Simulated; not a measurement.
**Angle-resolved view of monolayer T-PtS2, strain +5 %**

Aim: the bands that angle-resolved photoemission would see on monolayer T-PtS2, strain +5 %, and the vacuum level. Spin–orbit coupling is left out of the bands unless a step names it.

Method: DFT, PBEsol, plane-wave PAW, scalar-relativistic; PAW set soft_1.

### Step 1. Starting point

The cell holds 3 atoms: 2 S and 1 Pt. Cell: a = 3.720 Å, b = 3.720 Å, c = 17.288 Å, α = 90.0°, β = 90.0°, γ = 120.0°. It derives from PtS2. How the cell was made: sheets cut from a layered crystal; 1 sheet; biaxial strain (%): 5. Regions: L1, 1 atom (1 S); L2, 1 atom (1 Pt); L3, 1 atom (1 S). Vacuum lies along c.

### Step 2. Relaxation

The cut or typed positions aren't at rest, and spectra shift with geometry, so the relaxation comes first. A dispersion term is on.

input.yaml reads:

```yaml
crystal:
  lattice:
    - [3.72036, 0.0, 0.0]
    - [-1.86018, 3.2219262716, 0.0]
    - [0.0, 0.0, 17.2876152]
  atoms:
    - { symbol: S, position: [0.333333333, 0.666666667, 0.566163412] }
    - { symbol: Pt, position: [0.0, 0.0, 0.5] }
    - { symbol: S, position: [0.666666667, 0.333333333, 0.433836588] }
kpoints:
  mp_grid: { grid: [6, 6, 1] }
scf:
  occupations: { method: fermi_dirac, width: 0.02 }
  n_extra_bands: 8
hamiltonian:
  xc: pbesol
  pseudopotentials: { kind: paw, paw: { folder: soft_1 }, xc_functional: pbe }
  dispersion: d3bj
output:
  forces: true
  write_potential: true
  volumetric_format: []
relax:
  f_tol: 0.03
  max_steps: 45
```

The run is started by

```bash
> dft run input.yaml --threads 4 --pin off --max-ram 11264MiB --backend cpu --events-out ev --progress --plain --runs-dir out
```

Numbers of over 12 decimals in the logs are rounded to 6 here.

What it wrote:

```text
scf.n_extra_bands = 8 over 15 filled bands (N_el = 30.0): the run solves 23 bands
Engine: dft, x86_64-unknown-linux-gnu
Pseudopotentials: kind: paw
Pseudopotential: S, paw, valence charge 6, recommended cutoff 420 eV (normal), soft_1/S.paw
Pseudopotential: Pt, paw, valence charge 18, recommended cutoff 420 eV (normal), soft_1/Pt.paw
Functional definition: PBEsol
  exchange = pbesol_x
  correlation = pbesol_c
Crystal: 3 atoms, lattice volume = 207.222 Å³
Basis set: ecut = 420 eV, 4077 PW (Γ), exchange–correlation on 50×50×240 points (8 copies of the dense FFT grid, shifted against one another)
Bands: 23, of which v1, the nominal top of the filled ones, is band 15 counted from 1 (14 counted from 0)
Symmetry: 12 space group operations
Space group: P-3m1 (ITA 164), of the structure as read, at distance tolerance 5.9e-5 Å
k-points: 7 of 36
Non-local potential: S, projectors of the file, l = 0: 2, l = 1: 2, l = 2: 1
Non-local potential: Pt, projectors of the file, l = 0: 3, l = 1: 2, l = 2: 2, l = 3: 1
PAW form: soft (Blöchl's): semilocal exchange-correlation on the pseudo side does not see the compensation charge
PAW frozen core: S, regenerated for the run's functional, and the local potential with it (the file was generated under x = pbe(κ = 0.804, μ = 0.219515), c = pbe(β = 0.066725))
PAW frozen core: Pt, regenerated for the run's functional, and the local potential with it (the file was generated under x = pbe(κ = 0.804, μ = 0.219515), c = pbe(β = 0.066725))
PAW one-centre angular grid: S, 110 points (default); XC on 64 Gauss nodes
PAW one-centre angular grid: Pt, 590 points (default); XC on 64 Gauss nodes
Initial density: superposition of atomic densities (neutral atoms: chi_scale 0, normalization atom)
Initial wavefunctions: pseudopotential atomic-orbital guess
Functional: x = pbesol(κ = 0.804, μ = 0.123457), c = pbesol(β = 0.046)
SCF iter   1: F=—  HF=-14158.107005 eV  |F-HF|=—  |Δ(HF+E_count)|=         —  Δρ=5.35e-2  dr2=7.38e0  ethr=3.10e-3  ⟨swp⟩=9.9  Hψ=1136  notcnv=0
preconditioner: auto → none  [insulator: Δε(μ)=1.835 eV  Ē_g=10.777 eV  σ=0.020 eV  W_gap=1.00  n_scr=16 (ndim 8)  ℏωp=12.1 eV  f_vac=0.667  D(μ)=0.00/eV (n_scr^D=0)  ε∞_Penn≈2.3]
SCF iter   2: F=—  HF=-14159.600621 eV  |F-HF|=—  |Δ(HF+E_count)|=    1.49e0  Δρ=5.84e-2  dr2=1.39e1  ethr=3.10e-3  ⟨swp⟩=4.1  Hψ=487  notcnv=0  defer=20
SCF iter   3: F=—  HF=-14156.945517 eV  |F-HF|=—  |Δ(HF+E_count)|=    2.66e0  Δρ=1.79e-2  dr2=1.05e0  ethr=3.10e-3  ⟨swp⟩=3.7  Hψ=443  notcnv=0  defer=15
SCF iter   4: F=—  HF=-14156.762793 eV  |F-HF|=—  |Δ(HF+E_count)|=   1.83e-1  Δρ=6.61e-3  dr2=1.41e-1  ethr=3.10e-3  ⟨swp⟩=3.3  Hψ=315  notcnv=0  defer=8
SCF iter   5: F=—  HF=-14156.736248 eV  |F-HF|=—  |Δ(HF+E_count)|=   2.65e-2  Δρ=2.69e-3  dr2=2.52e-2  ethr=4.71e-4  ⟨swp⟩=2.4  Hψ=254  notcnv=0  defer=13
SCF iter   6: F=—  HF=-14156.731094 eV  |F-HF|=—  |Δ(HF+E_count)|=   5.15e-3  Δρ=3.24e-4  dr2=2.78e-4  ethr=8.41e-5  ⟨swp⟩=2.4  Hψ=234  notcnv=0  defer=13
SCF iter   7: F=—  HF=-14156.731135 eV  |F-HF|=—  |Δ(HF+E_count)|=   4.12e-5  Δρ=5.37e-5  dr2=4.42e-6  ethr=7.50e-8  ⟨swp⟩=12.1  Hψ=1425  notcnv=0
SCF iter   8: F=-14156.731133 eV  HF=-14156.731135 eV  |F-HF|=2.19e-6  |Δ(HF+E_count)|=  4.80e-10  Δρ=2.77e-5  dr2=2.63e-6  ethr=1.47e-8  ⟨swp⟩=10.1  Hψ=1224  notcnv=0
SCF 1 converged in 8 iterations: F = -14156.731133 eV  dr2 = 2.63e-6
  greatest PAW one-centre occupation: 1.000 electrons in one spin orbital (limit 2), on the Pt atom at site 1 (counted from 0), in its partial waves of l = 0
relax step   1: F+E_penalty+E_count = -14156.73113266 eV  Δ(F+E_penalty+E_count) = +0.000e0 eV  max|allowed force component| = 3.867e-1 eV/Å  Δτ_max = 0.0000 Å  (8 SCF iters, dr2 threshold 2.25e-5 eV, accepted)
Initial density: handed on by an earlier stage of this run
Initial wavefunctions: those handed on with the density
iter 1 solved again at ethr=1.66e-5 eV; its pass at ethr=3.10e-3 eV (dr2=4.99e-3 eV) is discarded
SCF iter   1: F=—  HF=-14156.743413 eV  |F-HF|=—  |Δ(HF+E_count)|=         —  Δρ=2.15e-3  dr2=4.97e-3  ethr=1.66e-5  ⟨swp⟩=3.0  Hψ=785  notcnv=0  defer=13
preconditioner: auto → none  [insulator: Δε(μ)=1.584 eV  Ē_g=11.158 eV  σ=0.020 eV  W_gap=1.00  n_scr=16 (ndim 8)  ℏωp=12.1 eV  f_vac=0.680  D(μ)=0.00/eV (n_scr^D=0)  ε∞_Penn≈2.2]
SCF iter   2: F=—  HF=-14156.742623 eV  |F-HF|=—  |Δ(HF+E_count)|=   7.91e-4  Δρ=1.23e-3  dr2=3.09e-3  ethr=1.66e-5  ⟨swp⟩=2.3  Hψ=243  notcnv=0  defer=13
SCF iter   3: F=—  HF=-14156.742508 eV  |F-HF|=—  |Δ(HF+E_count)|=   1.14e-4  Δρ=8.69e-4  dr2=2.12e-3  ethr=1.03e-5  ⟨swp⟩=2.3  Hψ=245  notcnv=0  defer=13
SCF iter   4: F=—  HF=-14156.742116 eV  |F-HF|=—  |Δ(HF+E_count)|=   3.92e-4  Δρ=1.67e-4  dr2=2.48e-5  ethr=7.07e-6  ⟨swp⟩=2.6  Hψ=213  notcnv=0  defer=13
SCF iter   5: F=-14156.742119 eV  HF=-14156.742121 eV  |F-HF|=1.85e-6  |Δ(HF+E_count)|=   4.61e-6  Δρ=3.83e-5  dr2=2.84e-6  ethr=3.12e-8  ⟨swp⟩=13.0  Hψ=1305  notcnv=0
SCF 2 converged in 5 iterations: F = -14156.742119 eV  dr2 = 2.84e-6
relax step   2: F+E_penalty+E_count = -14156.74211903 eV  Δ(F+E_penalty+E_count) = -1.099e-2 eV  max|allowed force component| = 1.752e-1 eV/Å  Δτ_max = 0.0507 Å  (5 SCF iters, dr2 threshold 9.35e-6 eV, accepted)
SCF iter   1: F=—  HF=-14156.744931 eV  |F-HF|=—  |Δ(HF+E_count)|=         —  Δρ=6.49e-4  dr2=4.80e-4  ethr=1.50e-5  ⟨swp⟩=4.7  Hψ=516  notcnv=0  defer=13
preconditioner: auto → none  [insulator: Δε(μ)=1.596 eV  Ē_g=11.119 eV  σ=0.020 eV  W_gap=1.00  n_scr=16 (ndim 8)  ℏωp=12.1 eV  f_vac=0.678  D(μ)=0.00/eV (n_scr^D=0)  ε∞_Penn≈2.2]
SCF iter   2: F=—  HF=-14156.744885 eV  |F-HF|=—  |Δ(HF+E_count)|=   4.58e-5  Δρ=3.83e-4  dr2=3.26e-4  ethr=1.60e-6  ⟨swp⟩=2.3  Hψ=276  notcnv=0  defer=13
SCF iter   3: F=—  HF=-14156.744862 eV  |F-HF|=—  |Δ(HF+E_count)|=   2.26e-5  Δρ=2.61e-4  dr2=1.81e-4  ethr=1.09e-6  ⟨swp⟩=2.3  Hψ=214  notcnv=0  defer=13
SCF iter   4: F=—  HF=-14156.744829 eV  |F-HF|=—  |Δ(HF+E_count)|=   3.32e-5  Δρ=6.45e-5  dr2=4.29e-6  ethr=6.05e-7  ⟨swp⟩=2.3  Hψ=207  notcnv=0  defer=13
SCF iter   5: F=-14156.744829 eV  HF=-14156.744829 eV  |F-HF|=4.32e-8  |Δ(HF+E_count)|=   2.85e-7  Δρ=1.37e-5  dr2=1.85e-7  ethr=6.39e-9  ⟨swp⟩=12.4  Hψ=1165  notcnv=0
SCF 3 converged in 5 iterations: F = -14156.744829 eV  dr2 = 1.85e-7
relax step   3: F+E_penalty+E_count = -14156.74482892 eV  Δ(F+E_penalty+E_count) = -2.710e-3 eV  max|allowed force component| = 2.866e-3 eV/Å  Δτ_max = 0.0153 Å  (5 SCF iters, dr2 threshold 1.92e-6 eV, accepted)
iter 1 solved again at ethr=6.20e-10 eV; its pass at ethr=3.10e-3 eV (dr2=1.86e-7 eV) is discarded
SCF iter   1: F=—  HF=-14156.744836 eV  |F-HF|=—  |Δ(HF+E_count)|=         —  Δρ=1.38e-5  dr2=1.85e-7  ethr=6.20e-10  ⟨swp⟩=1.0  Hψ=504  notcnv=0  defer=13
preconditioner: auto → none  [insulator: Δε(μ)=1.601 eV  Ē_g=11.117 eV  σ=0.020 eV  W_gap=1.00  n_scr=16 (ndim 8)  ℏωp=12.1 eV  f_vac=0.678  D(μ)=0.00/eV (n_scr^D=0)  ε∞_Penn≈2.2]
SCF iter   2: F=-14156.744829 eV  HF=-14156.744829 eV  |F-HF|=8.64e-10  |Δ(HF+E_count)|=   6.95e-6  Δρ=6.39e-6  dr2=3.21e-8  ethr=3.33e-10  ⟨swp⟩=8.9  Hψ=1081  notcnv=0
SCF 4 converged in 2 iterations: F = -14156.744829 eV  dr2 = 3.21e-8
relax step   4: F+E_penalty+E_count = -14156.74482895 eV  Δ(F+E_penalty+E_count) = -3.132e-8 eV  max|allowed force component| = 2.936e-3 eV/Å  Δτ_max = 0.0000 Å  (2 SCF iters, accepted)
NSCF: frozen V_eff on 7 k-points
the band table was solved once a step of the walk had ended and its energy, with any forces and stress, was formed, with the checks that follow a solve (1228 applications of the Hamiltonian). They found nothing against the state; the energy, forces and stress were not computed again (output.eigenvalues in the input reference)
SCF converged after 2 iterations
Free energy (F): -14156.744829 eV
Harris-Foulkes:  -14156.744829 eV  (|F-HF|=8.64e-10)
Internal energy: -14156.744829 eV  (E = F + TS)
E sigma→0 (E₀):  -14156.744829 eV
Fermi energy:    -1.045585 eV
--- Per-component energies (eV) ---
  E_band       = -677.640633
  E_kinetic    = 802.150636
  E_local      = -15806.830497  (includes V_loc(G=0)·N_el)
  E_nonlocal   = 275.310489
  E_hartree    = 7411.772239
  E_xc         = -404.770485
  E_vxc        = -433.066873  (∫ρ·V_xc dr)
  E_paw        = -10529.689988  (= ΣΔE_a)
  E_vpaw       = -338.743226  (= ΣTr[D̂ρ^β])
  E_aug_tail   = 0.001127  (compensation charges beyond the density's cutoff)
  E_ewald      = 4095.457297
  E_disp       = -0.556577  (pairwise vdW)
  E_core_change = 0.410930  (= ΣΔE_core)
  E_smearing   = -0.000000  (= −TS)
  E_closure    = -0.000000  (closes the sum)
  Σ components = -14156.744829   (vs F -14156.744829, Δ=0.00e0)
--- Forces (eV/Å), atoms counted from 1 ---
  atom   1  S      0.00000000     0.00000000     0.00293593
  atom   2  Pt     0.00000000     0.00000000     0.00000000
  atom   3  S     -0.00000000    -0.00000000    -0.00293593
  max |Σ_I F_I| component: 9.25e-18 eV/Å
--- Band table (eV; the first three rows and the last of 7) ---
  k-point 0: bands = [... 11 lower, -2.5788, -2.5677, -2.5677, -2.5666, 1.0487, 1.0487, 3.2381, 3.6640, ... 4 higher]
  k-point 1: bands = [... 11 lower, -3.7564, -2.5757, -2.1238, -2.0909, -0.0877, 0.7253, 4.0021, 4.2678, ... 4 higher]
  k-point 2: bands = [... 11 lower, -4.1767, -3.3019, -3.1619, -2.2150, -0.2201, 0.7291, 3.4874, 5.1288, ... 4 higher]
  k-point 6: bands = [... 11 lower, -4.5187, -3.9568, -2.8872, -2.8872, 0.0460, 0.0460, 4.7696, 6.8173, ... 4 higher]
--- Relaxed structure (4 steps of the walk, 4 accepted, 0 SCFs on fresh bases) ---
  F+E_penalty+E_count = -14156.74482895 eV   max|allowed force component| = 2.936e-3 eV/Å
  atoms:
    - { symbol: S, position: [0.333333, 0.666667, 0.564113] }
    - { symbol: Pt, position: [0, 0, 0.5] }
    - { symbol: S, position: [0.666667, 0.333333, 0.435887] }
```

The job ended after 1.7 s (4 threads of Intel Xeon Platinum 8375C at 2.90GHz (Ice Lake), shared host; peak memory 0.5 GiB; 5.6 s of CPU time).

The steps of the relaxation:

| step | energy less that of the first step (eV) | largest force component (eV/Å) |
| --- | --- | --- |
| 1 | 0.0000 | 0.3867 |
| 2 | -0.0110 | 0.1752 |
| 3 | -0.0137 | 0.0029 |
| 4 | -0.0137 | 0.0029 |

The run keeps the 12 symmetry operations that it works with, so distortions that break them were not tested.

The atoms that moved most (Å):

| atom | dx | dy | dz | length |
| --- | --- | --- | --- | --- |
| S3 | 0.000 | 0.000 | 0.035 | 0.035 |
| S1 | 0.000 | 0.000 | -0.035 | 0.035 |

Final coordinates:

```xyz
3
Lattice="3.7204 0.0000 0.0000 -1.8602 3.2219 0.0000 0.0000 0.0000 17.2876" Properties=species:S:1:pos:R:3
S     0.0000    2.1480    9.7522
Pt    0.0000    0.0000    8.6438
S     1.8602    1.0740    7.5355
```

This step gave:

```
free energy                                                         : -14156.7448 eV
Fermi energy                                                        : -1.046 eV
symmetry operations                                                 : 12
gap on the k-mesh                                                   : 1.601 eV
ionisation potential, upper face                                    : 6.199 eV
upper vacuum level less the lowest empty level (Kohn–Sham affinity) : 4.599 eV
ionisation potential, lower face                                    : 6.199 eV
```

The relaxation ends 4.6 meV an atom lower, with a largest force component of 0.0029 eV/Å.

### Step 3. Bands by layer

The main run: bands along the zone's path, the projected DOS and the planar potential.

input.yaml reads:

```yaml
crystal:
  lattice:
    - [3.7203600002, 0.0, 0.0]
    - [-1.8601800001, 3.2219262714, 0.0]
    - [0.0, 0.0, 17.2876152]
  atoms:
    - { symbol: S, position: [0.3333333333, 0.6666666667, 0.564112677] }
    - { symbol: Pt, position: [0.0, 0.0, 0.5] }
    - { symbol: S, position: [0.6666666667, 0.3333333333, 0.435887323] }
kpoints:
  mp_grid: { grid: [12, 12, 1] }
scf:
  occupations: { method: fermi_dirac, width: 0.02 }
  n_extra_bands: 8
hamiltonian:
  xc: pbesol
  pseudopotentials: { kind: paw, paw: { folder: soft_1 }, xc_functional: pbe }
output:
  forces: true
  write_potential: true
  volumetric_format: []
  dos:
    projected: true
    de: 0.05
    e_range: [-30, 12]
    method: { smearing: { sigma: 0.12, scheme: gaussian } }
  eigenstates:
    kpoints:
      - [0.33333333, 0.33333333, 0.0]
      - [0.31666667, 0.31666667, 0.0]
      - [0.3, 0.3, 0.0]
      - [0.28333333, 0.28333333, 0.0]
      - [0.26666667, 0.26666667, 0.0]
      - [0.25, 0.25, 0.0]
      # [... 40 more points ...]
      - [0.36666667, 0.26666667, 0.0]
      - [0.35, 0.3, 0.0]
    e_range: [-8.0, 6.0]
    unfold:
      supercell_matrix: [[1, 0, 0], [0, 1, 0], [0, 0, 1]]
      layers:
        axis: 3
        edges: [0.204508, 0.406965, 0.465293, 0.534707, 0.593035, 0.795492]
```

What it wrote:

```text
[...]
Crystal: 3 atoms, lattice volume = 207.222 Å³
Basis set: ecut = 420 eV, 4077 PW (Γ), exchange–correlation on 50×50×240 points (8 copies of the dense FFT grid, shifted against one another)
Bands: 23, of which v1, the nominal top of the filled ones, is band 15 counted from 1 (14 counted from 0)
Symmetry: 12 space group operations
[...]
k-points: 19 of 144
[...]
SCF iter   1: F=—  HF=-14157.570525 eV  |F-HF|=—  |Δ(HF+E_count)|=         —  Δρ=5.34e-2  dr2=7.31e0  ethr=3.10e-3  ⟨swp⟩=10.4  Hψ=3167  notcnv=0
[...]
SCF iter   9: F=-14156.185176 eV  HF=-14156.185176 eV  |F-HF|=5.66e-9  |Δ(HF+E_count)|=   1.28e-8  Δρ=1.62e-6  dr2=7.74e-9  ethr=3.33e-10  ⟨swp⟩=20.9  Hψ=4062  notcnv=0
SCF 1 converged in 9 iterations: F = -14156.185176 eV  dr2 = 7.74e-9
[...]
NSCF: frozen V_eff on 48 k-points
SCF converged after 9 iterations
Free energy (F): -14156.185176 eV
[...]
Internal energy: -14156.185176 eV  (E = F + TS)
E sigma→0 (E₀):  -14156.185176 eV
Fermi energy:    -1.161090 eV
[...]
--- Forces (eV/Å), atoms counted from 1 ---
  atom   1  S     -0.00000000     0.00000000     0.03496163
  atom   2  Pt     0.00000000    -0.00000000     0.00000000
  atom   3  S     -0.00000000    -0.00000000    -0.03496163
  max |Σ_I F_I| component: 1.39e-17 eV/Å
--- Band table (eV; the first three rows and the last of 19) ---
  k-point 0: bands = [... 11 lower, -2.5772, -2.5662, -2.5655, -2.5655, 1.0500, 1.0500, 3.2390, 3.6651, ... 4 higher]
  k-point 1: bands = [... 11 lower, -3.1907, -2.5432, -2.4303, -2.1642, 0.6532, 0.9335, 3.4639, 3.9371, ... 4 higher]
  k-point 2: bands = [... 11 lower, -3.7556, -2.5740, -2.1230, -2.0892, -0.0865, 0.7267, 4.0028, 4.2691, ... 4 higher]
  k-point 18: bands = [... 11 lower, -4.5195, -3.9549, -2.8864, -2.8864, 0.0471, 0.0471, 4.7711, 6.8183, ... 4 higher]
```

Wall time 3 s (4 threads); peak memory 0.56 GiB.

Reading the cycles: dr2 is the Hartree energy of the density residual (eV), the measure of convergence; HF is the Harris–Foulkes estimate of the energy, which meets the free energy F at convergence.

Numbers from this step:

```
free energy                                                         : -14156.1852 eV
Fermi energy                                                        : -1.161 eV
gap on the k-mesh                                                   : 1.358 eV
zero of energy                                                      : valence-band maximum
share of occupied states in no projected shell                      : 0.0104 of the occupied states in the window
ionisation potential, upper face                                    : 6.197 eV
upper vacuum level less the lowest empty level (Kohn–Sham affinity) : 4.840 eV
ionisation potential, lower face                                    : 6.197 eV
```

A(k,E), total over k along the path and E. Zero: valence-band maximum.

Ten even steps from '_' (0.0 eV⁻¹) to '@' (4.5 eV⁻¹), each cell a mean:
```
____________________::--==--::________::::::::::::__________
____________________________________________________________
____________________________________________________________
____________________________________________________________
__________________..--++**++--::..____....::::::::__________
....::....__..::------..____----::::::::::::----==++++::....
++++==++++++++----::__________..::....::--::..______..==++++
______________..__________________::::..____________________
____________________________________________________________
________..--------::..______..::------..____________________
__..--::....::==**##%%%%@@%%%%##**==::::--..________________
**==::..::++==::....::==--==::....::====..::------++**++++**
....::====..____..::::______::--..____::++==------::..__....
------::::::----::______________::--------++++==--======----
------::....________::======::..________..::==##**----------
++++==--::::..--++**==--::::==++++------====::....--====++++
....::--==++++==..______________..------::::==++**++--::....
______......::--::::..______....::--::::----..____..::::____
++********++--......::::--::::......::----------------==++++
==--------==++****++==--::--==++****++==::____________..--==
__________________..::--==--::..________..--::::::::--::..__
______________________________________________..____________
```
Columns: k along the path (Å⁻¹) from 0 to 2.66; rows upwards: E (eV) from -7.02 to 5.40.

A(k,E), top over k along the path and E. Zero: valence-band maximum.

Ten even steps from '0' (0.00 eV⁻¹) to '9' (0.48 eV⁻¹), each cell a mean:
```
000000000169997200134444310000
000000000001110000000000000000
000000000000000000000000000000
000000000000000000000000000000
000000000023432100001122100000
111100122220002211111122344211
544444322100000121022200001345
000000000000000001210000000000
000000000000000000000000000000
000024455310001245420000000000
013321245789998854234200000000
542124310013342001231355566655
012331000110001100013333310000
221000001000000011111110001122
000000000000000000000011110000
443221001000000000011211123344
111222210000000001222135442111
000000123211011232212210001100
222222101123332210110000000112
111111111100000111111000000011
000000000000000000000111111100
000000000000000000000000000000
```
Columns: k along the path (Å⁻¹) from 0 to 2.66; rows upwards: E (eV) from -7.02 to 5.40.

(Part 1 of 2 ends here.)

[Logs are printed without paths, hosts, clocks, repeated set-up lines and the standing remarks that a program may print on its own settings, such as how far it seeks lower states.]

[Hosts, paths, dates, database ids (printed as entryN), source tags and the programs' standing remarks are cut or masked in the printed files.]

[Maps of the electrostatic potential energy from the program leave out the sawtooth potential of an applied field or a dipole correction, so their vacuum need not be flat; work functions include it.]
